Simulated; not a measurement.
# GdY3: which magnetic order is lowest

Does GdY3 prefer parallel or opposed moments?

Program: an electronic-structure code. Level of theory: LDA with U = 4.8 eV on Gd f; plane-wave spin-polarised DFT, collinear, default PAW files, self-consistent single point. Results are calculated unless marked as measured.

In doubt: couplings from runs with rigid moments are approximate, which bears on exchange couplings and what follows from them.

## 1. Starting point

The structure is cubic, space group Pm-3m (No. 221). Conventional cell: a = 5.101 Å, b = 5.101 Å, c = 5.101 Å, α = 90.00°, β = 90.00°, γ = 90.00°. Y has 8 Y at 3.61 Å and 4 Gd at 3.61 Å nearest. Nearest to Gd lie 12 Y at 3.61 Å. Farther neighbours are not listed.

Coordinates:

```
Y Gd
1.0
     5.10091    0.00000    0.00000
     0.00000    5.10091    0.00000
     0.00000    0.00000    5.10091
Y Gd
3 1
Direct
  0.50000 0.00000 0.50000
  0.00000 0.50000 0.50000
  0.50000 0.50000 0.00000
  0.00000 0.00000 0.00000
```

## 2. Order 1, typed as ferro +

The first start has every moment pointing the same way.

Contents of input.yaml:

```yaml
crystal:
  lattice:
    - [5.1009081133, 0.0, 0.0]
    - [0.0, 5.1009081133, 0.0]
    - [0.0, 0.0, 5.1009081133]
  atoms:
    - { symbol: "Y", position: [0.5, 0.0, 0.5] }
    - { symbol: "Y", position: [0.0, 0.5, 0.5] }
    - { symbol: "Y", position: [0.5, 0.5, 0.0] }
    - { symbol: Gd, position: [0.0, 0.0, 0.0], spin: 7.0 }
magnetization:
  spin_polarized: true
kpoints:
  mp_grid: { grid: [10, 10, 10] }
hamiltonian:
  xc: lda
  hubbard: { sites: [{ species: Gd, l: f, u_eff: 4.8 }] }
scf:
  occupations: { method: fermi_dirac, width: 0.05 }
checkpoint:
  write: ground.run
  compress: false
  write_wavefunctions: false
  write_every: 100000
output:
  write_density: true
  write_potential: true
  elf: true
  volumetric_format: npy
```

Command:

```sh
dft run input.yaml --threads 2 --pin off --max-ram 5120MiB --backend cpu --events-out ev --progress --plain --runs-dir out
```

Numbers of over 12 decimals in the logs are rounded to 6 here.

Log:

```text
Y: projections on atomic orbitals take those of the free atom [Ar 3d10] 4s2 4p6 4d1 5s2, of charge +0.00 (hamiltonian.pseudopotentials.projection_atoms); the dataset's partial waves leave at most 3.7e-6 of an orbital's norm unspanned inside its sphere
Gd: projections on atomic orbitals take those of the free atom [Kr 4d10] 4f7 5s2 5p6 5d1 6s2, of charge +0.00 (hamiltonian.pseudopotentials.projection_atoms); the dataset's partial waves leave at most 2.5e-4 of an orbital's norm unspanned inside its sphere
Engine: dft, aarch64-unknown-linux-gnu
Pseudopotentials: kind: paw
Pseudopotential: Y, paw, valence charge 11, recommended cutoff 420 eV (normal), Y.paw
Pseudopotential: Gd, paw, valence charge 18, recommended cutoff 420 eV (normal), Gd.paw
Functional definition: SPW92
  exchange = slater_x
  correlation = pw_c
Crystal: 4 atoms, lattice volume = 132.722 Å³
Basis set: ecut = 420 eV, 2553 PW (Γ)
Bands: 35, of which v1, the nominal top of the filled ones, is band 26 counted from 1 (25 counted from 0)
Symmetry: 48 space group operations
Space group: Pm-3m (ITA 221), of the structure as read, at distance tolerance 5.1e-5 Å
Magnetic group: BNS 221.92 (UNI 1594), of the structure as read, at distance tolerance 5.1e-5 Å
k-points: 56 of 1000
Non-local potential: Y, projectors of the file, l = 0: 3, l = 1: 2, l = 2: 2, l = 3: 1
Non-local potential: Gd, projectors of the file, l = 0: 3, l = 1: 2, l = 2: 2, l = 3: 3
PAW form: soft (Blöchl's): semilocal exchange-correlation on the pseudo side does not see the compensation charge
PAW frozen core: Y, regenerated for the run's functional, and the local potential with it (the file was generated under x = pbe(κ = 0.804, μ = 0.219515), c = pbe(β = 0.066725))
PAW frozen core: Gd, regenerated for the run's functional, and the local potential with it (the file was generated under x = pbe(κ = 0.804, μ = 0.219515), c = pbe(β = 0.066725))
PAW one-centre angular grid: Y, 590 points (default); XC on 64 Gauss nodes
PAW one-centre angular grid: Gd, 590 points (default); XC on 64 Gauss nodes
Initial density: superposition of atomic densities (chi_scale 0.1, normalization cell)
Starting moments: Σ|m| = 7 μB on 1 of 4 sites
Initial wavefunctions: pseudopotential atomic-orbital guess
Functional: x = slater, c = lda
iter 1 solved again at ethr=1.34e-3 eV; its pass at ethr=3.10e-3 eV (dr2=6.84e-1 eV) is discarded
SCF iter   1: F=—  HF=-20362.146709 eV  |F-HF|=—  |Δ(HF+E_count)|=         —  Δρ=2.48e-2 (↑6.92e-3 ↓2.48e-2)  dr2=6.89e-1  dr2_m=2.62e-1  M=7.340 μB ∫|m|=7.418 μB  β_m=0.30  ethr=1.34e-3  ⟨swp⟩=1.0  Hψ=19706  notcnv=0
Mixer restart at iter 1: flushing history
preconditioner: auto → Kerker (q_TF=auto, 2.326 Å⁻¹)  [metal: Δε(μ)=0.002 eV  Ē_g=5.436 eV  σ=0.050 eV  W_gap=0.01  n_scr=26 (ndim 8)  ℏωp=14.0 eV  f_vac=0.000  D(μ)=7.32/eV (n_scr^D=80)]
spin=Collinear: Kerker preconditioning applied to the charge; magnetization (m = ρ↑ − ρ↓) channel mixes plain (no charge-response kernel on spin).
SCF iter   2: F=—  HF=-20362.516260 eV  |F-HF|=—  |Δ(HF+E_count)|=   3.70e-1  Δρ=2.05e-2 (↑6.48e-3 ↓2.05e-2)  dr2=4.43e-1  dr2_m=1.93e-1  M=7.376 μB ∫|m|=7.490 μB  β_m=0.42  ethr=1.34e-3  ⟨swp⟩=2.9  Hψ=6686  notcnv=0  defer=63
SCF iter   3: F=—  HF=-20363.139344 eV  |F-HF|=—  |Δ(HF+E_count)|=   6.23e-1  Δρ=4.59e-3 (↑1.76e-3 ↓4.59e-3)  dr2=4.89e-2  dr2_m=4.33e-3  M=7.500 μB ∫|m|=7.647 μB  β_m=0.52  ethr=8.68e-4  ⟨swp⟩=4.0  Hψ=10236  notcnv=0  defer=63
SCF iter   4: F=—  HF=-20363.125887 eV  |F-HF|=—  |Δ(HF+E_count)|=   1.35e-2  Δρ=2.15e-3 (↑1.01e-3 ↓2.15e-3)  dr2=9.43e-3  dr2_m=2.06e-3  M=7.556 μB ∫|m|=7.707 μB  β_m=0.76  ethr=9.59e-5  ⟨swp⟩=3.8  Hψ=10294  notcnv=0  defer=100
SCF iter   5: F=—  HF=-20363.142351 eV  |F-HF|=—  |Δ(HF+E_count)|=   1.65e-2  Δρ=4.49e-4 (↑4.49e-4 ↓4.45e-4)  dr2=1.33e-3  dr2_m=1.99e-5  M=7.551 μB ∫|m|=7.697 μB  β_m=0.85  ethr=1.85e-5  ⟨swp⟩=2.8  Hψ=7724  notcnv=0  defer=137
SCF iter   6: F=—  HF=-20363.141944 eV  |F-HF|=—  |Δ(HF+E_count)|=   4.07e-4  Δρ=3.70e-4 (↑1.36e-4 ↓3.70e-4)  dr2=3.90e-4  dr2_m=3.75e-5  M=7.563 μB ∫|m|=7.706 μB  β_m=0.93  ethr=2.60e-6  ⟨swp⟩=2.4  Hψ=7242  notcnv=0  defer=145
SCF iter   7: F=—  HF=-20363.142094 eV  |F-HF|=—  |Δ(HF+E_count)|=   1.50e-4  Δρ=9.54e-5 (↑2.20e-5 ↓9.54e-5)  dr2=1.91e-5  dr2_m=2.63e-6  M=7.571 μB ∫|m|=7.712 μB  β_m=0.96  ethr=7.65e-7  ⟨swp⟩=2.2  Hψ=7350  notcnv=0  defer=147
SCF iter   8: F=—  HF=-20363.142111 eV  |F-HF|=—  |Δ(HF+E_count)|=   1.79e-5  Δρ=2.34e-5 (↑6.19e-6 ↓2.34e-5)  dr2=8.79e-7  dr2_m=1.76e-7  M=7.573 μB ∫|m|=7.714 μB  β_m=0.98  ethr=3.75e-8  ⟨swp⟩=2.0  Hψ=6327  notcnv=0  defer=147
SCF iter   9: F=—  HF=-20363.142112 eV  |F-HF|=—  |Δ(HF+E_count)|=   8.96e-7  Δρ=2.76e-6 (↑1.34e-6 ↓2.76e-6)  dr2=1.97e-8  dr2_m=2.04e-9  M=7.573 μB ∫|m|=7.714 μB  β_m=0.99  ethr=1.72e-9  ⟨swp⟩=2.0  Hψ=6801  notcnv=0  defer=147
SCF iter  10: F=-20363.142112 eV  HF=-20363.142112 eV  |F-HF|=4.84e-10  |Δ(HF+E_count)|=   9.20e-9  Δρ=4.18e-7 (↑3.97e-7 ↓4.18e-7)  dr2=8.99e-10  dr2_m=1.35e-10  M=7.573 μB ∫|m|=7.714 μB  ethr=3.86e-11  ⟨swp⟩=5.3  Hψ=14615  notcnv=0
SCF 1 converged in 10 iterations: F = -20363.142112 eV  dr2 = 8.99e-10
  greatest PAW one-centre occupation: 0.998 electrons in one spin orbital (limit 2), on the Gd atom at site 3 (counted from 0), in its partial waves of l = 0
SCF converged after 10 iterations
Magnetization: 7.5734 μB (29.2867 up, 21.7133 down)
Absolute magnetization: 7.7148 μB (∫|ρ↑−ρ↓|, with the PAW one-centre terms)
Spin contamination: 0.0876 ħ² per cell (⟨S²⟩ above its minimum at these occupations)
Per-site moments (μB) at R_I (Å): [(0.013142, 1.487841), (0.013142, 1.487841), (0.013142, 1.487841), (7.316538, 1.487841)]
Free energy (F): -20363.142112 eV
Harris-Foulkes:  -20363.142112 eV  (|F-HF|=4.84e-10)
Internal energy: -20363.087832 eV  (E = F + TS)
E sigma→0 (E₀):  -20363.114972 eV
Entropy (-TS):   -0.054280 eV (-13.570 meV/atom)
Fermi energy:    9.760319 eV
--- Per-component energies (eV) ---
  E_band       = -449.212688
  E_kinetic    = 1317.339899
  E_local      = -4220.216439  (includes V_loc(G=0)·N_el)
  E_nonlocal   = 455.559184
  E_hartree    = 1568.184664
  E_xc         = -743.831553
  E_vxc        = -844.666683  (∫ρ·V_xc dr)
  E_hubbard    = 0.035238  (on-site DFT+U / exact-exchange correction)
  E_vhub       = -16.746221  (the Hubbard potential's part of the band-sum identity)
  E_paw        = -14417.416774  (= ΣΔE_a)
  E_vpaw       = -276.851095  (= ΣTr[D̂ρ^β])
  E_aug_tail   = 0.000006  (compensation charges beyond the density's cutoff)
  E_ewald      = -4325.009847
  E_core_change = 2.267791  (= ΣΔE_core)
  E_smearing   = -0.054280  (= −TS)
  E_closure    = -0.000000  (closes the sum)
  Σ components = -20363.142112   (vs F -20363.142112, Δ=0.00e0)
--- Band table (eV; the first three rows and the last of 112) ---
  k-point 0 ↑: bands = [... 22 lower, 2.2514, 4.9799, 7.8501, 7.8501, 8.0210, 8.7309, 8.7309, 8.7309, ... 5 higher]
  k-point 1 ↑: bands = [... 22 lower, 2.2516, 5.0639, 7.8742, 7.9190, 8.0724, 8.7749, 8.7814, 8.7814, ... 5 higher]
  k-point 2 ↑: bands = [... 22 lower, 2.2519, 5.3103, 7.8645, 8.1148, 8.2611, 8.9054, 8.9313, 8.9313, ... 5 higher]
  k-point 55 ↓: bands = [... 22 lower, 10.7547, 10.7547, 11.2956, 11.2956, 11.2956, 11.4185, 11.4185, 11.4185, ... 5 higher]
Occupation matrices written to <dir>
```

The job ended after 21 s (2 threads of Arm Neoverse V2, shared host; peak memory 0.79 GiB; 39 s of CPU time).

Site moment by atom:

```csv
atom,site moment (μB)
Y1,0.01
Y2,0.01
Y3,0.01
Gd4,7.32
```

The run ends ferromagnetic, with moments up to 7.32 μB.

Spin density in the ac plane at fractional y = 0.000, with atoms of Y and Gd within 0.2 Å of it.

Ten even steps from '_' (0 e/Å³) to '@' (13 e/Å³), each cell a mean:
```
##::______________________==
..__________________________
____________________________
____________________________
____________________________
____________________________
____________________________
____________________________
____________________________
____________________________
____________________________
____________________________
--..______________________::
@@--____________________..##
```
Columns run along a (5.1 Å), rows up along c (5.1 Å). Atoms in or near the plane, at fractional coordinates: Y at (0.50, 0.50), Gd at (0.00, 0.00).

Valence density in the ac plane at fractional y = 0.000, with atoms of Y and Gd within 0.2 Å of it. It is the smooth field of the valence electrons, not physical close to the nuclei.

Ten steps, logarithmic in the rise over the least value, from '_' (0 e/Å³) to '@' (13 e/Å³), each cell a mean:
```
@@%%++::____________..--##@@
##**--..______________::++##
==--..________________..::--
..________....::..________..
________..--==++==::________
________::++**##**==..______
________--**######++::______
________--++####**==..______
________..==++**++--..______
__________..----::..________
::....__________________..::
**==::..______________..--++
%%##==..______________--**%%
@@%%**::____________..==##@@
```
Columns run along a (5.1 Å), rows up along c (5.1 Å). Atoms in or near the plane, at fractional coordinates: Y at (0.50, 0.50), Gd at (0.00, 0.00).

ELF in the ac plane at fractional y = 0.000, with atoms of Y and Gd within 0.2 Å of it. It is the smooth field of the valence electrons, not physical close to the nuclei.

Ten even steps from '_' (0.13) to '@' (0.83), each cell a mean:
```
**@@##..__==**##++::__==@@%%
@@%%==__..--======::__..**@@
==--____....____....____..==
____________....____________
::::::____--##%%**..__..::::
**++::__::%%@@@@@@**__..==++
##**::__==@@##++@@%%..__==##
##**::__--@@@@##@@##..__==**
==--::__..**@@@@%%--__..--==
____..____..--==::____....__
::..______________________..
%%**::__..::::::::::____==##
@@@@**..__--****++::__--%%@@
::@@%%::__==####**::__==@@**
```
Columns run along a (5.1 Å), rows up along c (5.1 Å). Atoms in or near the plane, at fractional coordinates: Y at (0.50, 0.50), Gd at (0.00, 0.00).

## 3. Order 2, typed as antiferro q=(0,0,1/2) +−

Wavevectors q are in fractions of the reciprocal vectors of the first cell as typed.

Now an order with opposed moments, at the same cutoff and smearing.

This order needs a doubled cell of 8 atoms.

input.yaml, the sections that differ from step 2:

```yaml
crystal:
  lattice:
    - [5.1009081133, 0.0, 0.0]
    - [0.0, 5.1009081133, 0.0]
    - [0.0, 0.0, 10.2018162266]
  atoms:
    - { symbol: "Y", position: [0.5, 0.0, 0.25] }
    - { symbol: "Y", position: [0.5, 0.0, 0.75] }
    - { symbol: "Y", position: [0.0, 0.5, 0.25] }
    - { symbol: "Y", position: [0.0, 0.5, 0.75] }
    - { symbol: "Y", position: [0.5, 0.5, 0.0] }
    - { symbol: "Y", position: [0.5, 0.5, 0.5] }
    - { symbol: Gd, position: [0.0, 0.0, 0.0], spin: 7.0 }
    - { symbol: Gd, position: [0.0, 0.0, 0.5], spin: -7.0 }
kpoints:
  mp_grid: { grid: [10, 10, 5] }
# magnetization, hamiltonian, scf, checkpoint: as in step 2
# output: removed
```

Log:

```text
[...]
Crystal: 8 atoms, lattice volume = 265.444 Å³
Basis set: ecut = 420 eV, 5147 PW (Γ)
Bands: 70, of which v1, the nominal top of the filled ones, is band 51 counted from 1 (50 counted from 0)
Symmetry: 16 space group operations
[...]
k-points: 63 of 500
[...]
Starting moments: Σ|m| = 14 μB on 2 of 8 sites
Starting magnetic order: antiferromagnet; a translation exchanges its spin sublattices: spin-degenerate at every k-point
[...]
SCF iter   9: F=-40726.309463 eV  HF=-40726.309463 eV  |F-HF|=2.34e-8  |Δ(HF+E_count)|=   4.87e-7  Δρ=2.21e-6 (↑2.21e-6 ↓2.21e-6)  dr2=1.05e-8  dr2_m=9.85e-9  M=0.000 μB ∫|m|=15.755 μB  ethr=9.80e-11  ⟨swp⟩=12.9  Hψ=20861  notcnv=0
SCF 1 converged in 9 iterations: F = -40726.309463 eV  dr2 = 1.05e-8
[...]
SCF converged after 9 iterations
Magnetization: 0.0000 μB (51.0000 up, 51.0000 down)
Absolute magnetization: 15.7559 μB (∫|ρ↑−ρ↓|, with the PAW one-centre terms)
[...]
Per-site moments (μB) at R_I (Å): [(-3.0632415037831403e-16, 1.487841), (2.796652350005285e-16, 1.487841), (-2.7514150297846647e-16, 1.487841), (2.4848258760068037e-16, 1.487841), (0.040823, 1.487841), (-0.040823, 1.487841), (7.368222, 1.487841), (-7.368222, 1.487841)]
Free energy (F): -40726.309463 eV
[...]
Internal energy: -40726.210653 eV  (E = F + TS)
E sigma→0 (E₀):  -40726.260058 eV
Entropy (-TS):   -0.098810 eV (-12.351 meV/atom)
Fermi energy:    9.764348 eV
[...]
Occupation matrices written to <dir>
```

It took 51 s on 2 threads; peak memory 2 GiB.

Site moment by atom:

```csv
atom,site moment (μB)
Y1,0.00
Y2,0.00
Y3,0.00
Y4,0.00
Y5,0.04
Y6,-0.04
Gd7,7.37
Gd8,-7.37
```

The run ends antiferromagnetic, with moments up to 7.37 μB, 3.15 meV an atom below the first run in free energy.

## 4. Order 3, typed as antiferro q=(0,1/2,1/2) +−

The density is converged from the given moments; the state reached depends on that start.

The cell is doubled to 8 atoms to hold this order.

This run holds the same structure in another cell (b 5.101 → 10.202 Å, c 10.202 → 7.214 Å, α 90.0 → 45.0°).

input.yaml, the sections that differ from step 3:

```yaml
crystal:
  lattice:
    - [5.1009081133, 0.0, 0.0]
    - [0.0, 10.2018162266, 0.0]
    - [0.0, 5.1009081133, 5.1009081133]
  atoms:
    - { symbol: "Y", position: [0.5, 0.75, 0.5] }
    - { symbol: "Y", position: [0.5, 0.25, 0.5] }
    - { symbol: "Y", position: [0.0, 0.0, 0.5] }
    - { symbol: "Y", position: [0.0, 0.5, 0.5] }
    - { symbol: "Y", position: [0.5, 0.25, 0.0] }
    - { symbol: "Y", position: [0.5, 0.75, 0.0] }
    - { symbol: Gd, position: [0.0, 0.0, 0.0], spin: 7.0 }
    - { symbol: Gd, position: [0.0, 0.5, 0.0], spin: -7.0 }
kpoints:
  mp_grid: { grid: [10, 5, 10] }
# magnetization, hamiltonian, scf, checkpoint: as in step 3
```

Log:

```text
[...]
Crystal: 8 atoms, lattice volume = 265.444 Å³
Basis set: ecut = 420 eV, 5177 PW (Γ)
Bands: 70, of which v1, the nominal top of the filled ones, is band 51 counted from 1 (50 counted from 0)
Symmetry: 16 space group operations
[...]
k-points: 72 of 500
[...]
Starting moments: Σ|m| = 14 μB on 2 of 8 sites
[...]
Free energy (F): -40726.314638 eV
[...]
Internal energy: -40726.215910 eV  (E = F + TS)
E sigma→0 (E₀):  -40726.265274 eV
Entropy (-TS):   -0.098729 eV (-12.341 meV/atom)
Fermi energy:    9.764119 eV
[...]
Occupation matrices written to <dir>
[key lines of the parts left out:]
SCF converged after 10 iterations
Magnetization: 0.0000 μB (51.0000 up, 51.0000 down)
```

Run time: 74 s. Hardware: 2 threads; peak memory 2.3 GiB.

Site moment by atom:

```csv
atom,site moment (μB)
Y1,0.00
Y2,0.00
Y3,0.00
Y4,0.00
Y5,0.00
Y6,0.00
Gd7,7.38
Gd8,-7.38
```

The run ends antiferromagnetic, with moments up to 7.38 μB, 3.80 meV an atom below the first run in free energy.

## 5. Order 4, typed as antiferro q=(1/2,1/2,1/2) +−

A self-consistent run from these starting moments shows which magnetic state they lead to.

This order needs a doubled cell of 8 atoms.

This run holds the same structure in another cell (a 5.101 → 10.202 Å, b 10.202 → 7.214 Å, α 45.0 → 60.0°, β 90.0 → 45.0°, γ 90.0 → 45.0°).

input.yaml, the sections that differ from step 4:

```yaml
crystal:
  lattice:
    - [10.2018162266, 0.0, 0.0]
    - [5.1009081133, 5.1009081133, 0.0]
    - [5.1009081133, 0.0, 5.1009081133]
  atoms:
    - { symbol: "Y", position: [0.0, 0.0, 0.5] }
    - { symbol: "Y", position: [0.5, 0.0, 0.5] }
    - { symbol: "Y", position: [0.5, 0.5, 0.5] }
    - { symbol: "Y", position: [0.0, 0.5, 0.5] }
    - { symbol: "Y", position: [0.0, 0.5, 0.0] }
    - { symbol: "Y", position: [0.5, 0.5, 0.0] }
    - { symbol: Gd, position: [0.0, 0.0, 0.0], spin: 7.0 }
    - { symbol: Gd, position: [0.5, 0.0, 0.0], spin: -7.0 }
kpoints:
  mp_grid: { grid: [5, 10, 10] }
# magnetization, hamiltonian, scf, checkpoint: as in step 4
```

Log:

```text
[...]
Crystal: 8 atoms, lattice volume = 265.444 Å³
Basis set: ecut = 420 eV, 5065 PW (Γ)
Bands: 70, of which v1, the nominal top of the filled ones, is band 51 counted from 1 (50 counted from 0)
Symmetry: 48 space group operations
[...]
k-points: 28 of 500
[...]
Starting moments: Σ|m| = 14 μB on 2 of 8 sites
[...]
Free energy (F): -40726.298595 eV
[...]
Internal energy: -40726.196852 eV  (E = F + TS)
E sigma→0 (E₀):  -40726.247723 eV
Entropy (-TS):   -0.101743 eV (-12.718 meV/atom)
Fermi energy:    9.761703 eV
[...]
Occupation matrices written to <dir>
[key lines of the parts left out:]
SCF converged after 10 iterations
Magnetization: 0.0000 μB (51.0000 up, 51.0000 down)
```

Wall time 27 s (2 threads); peak memory 1.3 GiB; 53 s of CPU time.

The run ends antiferromagnetic, with moments up to 7.34 μB, 1.80 meV an atom below the first run in free energy.

## 6. Energies of the orders

Lowest of the starts tried; no proof of the ground state. Ranking, by row:

```csv
typed order,final state,order kept,energy over the lowest (meV an atom),energy (meV a magnetic atom),largest moment (μB),net moment (μB a cell),atoms
"antiferro q=(0,1/2,1/2) +-",antiferromagnetic,yes,0,0,7.379,0,8
"antiferro q=(0,0,1/2) +-",antiferromagnetic,yes,0.647,2.588,7.368,0,8
"antiferro q=(1/2,1/2,1/2) +-",antiferromagnetic,yes,2.005,8.022,7.344,0,8
ferro +,ferromagnetic,yes,3.802,15.21,7.317,7.573,4
```

## 7. Check by the couplings

Couplings from a run on the lowest state (rigid moments), the nearest shells, then any above a tenth of the largest J:

```csv
pair,distance (Å),mean J (meV),range within the shell (meV)
Gd–Gd,5.10,-0.583,0.066
Gd–Gd,7.21,-0.286,0.014
Gd–Gd,8.84,-0.0294,0
```

With E = −Σ J e·e over ordered pairs, summed pair by pair out to 10.20 Å, the orders cost (meV a magnetic atom):

```csv
typed order,self-consistent,from the couplings
"antiferro q=(0,1/2,1/2) +-",0.0,0.0
"antiferro q=(0,0,1/2) +-",2.6,2.1
"antiferro q=(1/2,1/2,1/2) +-",8.0,2.0
ferro +,15.2,9.5
```

## 8. Outcome

```yaml
lowest_state_found: antiferromagnetic (typed antiferro q=(0,1/2,1/2) +−)
largest_site_moment_in_that_state: 7.38 μB
net_moment_a_cell_in_that_state: 0 μB
next_state: antiferromagnetic, 2.59 meV a magnetic atom higher
```

Of the runs that finished, the antiferromagnetic state from the start «antiferro q=(0,1/2,1/2) +−» lies lowest, with moments up to 7.38 μB, 2.6 meV a magnetic atom below the next, another antiferromagnetic state. The moments on Gd change by no more than 1 % between the orders, so they keep their size. The couplings rank the orders otherwise than the self-consistent runs; why was not tested.

To bear in mind: Only free energies at a smearing of 0.05 eV are compared; with states at the Fermi level the differences shift at zero width. Only 4 distinct end states were reached, which is no proof of the ground state: further patterns and wavevectors are not in the ranking. The cell is a computed entry of a database, at its computed volume; whether it is the phase that this substance takes at low temperature was not checked, so the results belong to this structure alone. The 4f shell is half filled, so it carries no orbital moment to first order.

[Logs and program files are shortened in this print: banners, set-up blocks, solver, clock and traceback lines can be left out without a mark of their own.]

[Logs are printed without paths, hosts, clocks, repeated set-up lines and the standing remarks that a program may print on its own settings, such as how far it seeks lower states.]

[Hosts, paths, dates, database ids (printed as entryN), source tags and the programs' standing remarks are cut or masked in the printed files.]

[Where a cell is said to come from a database of computed structures, the database is the Materials Project.]
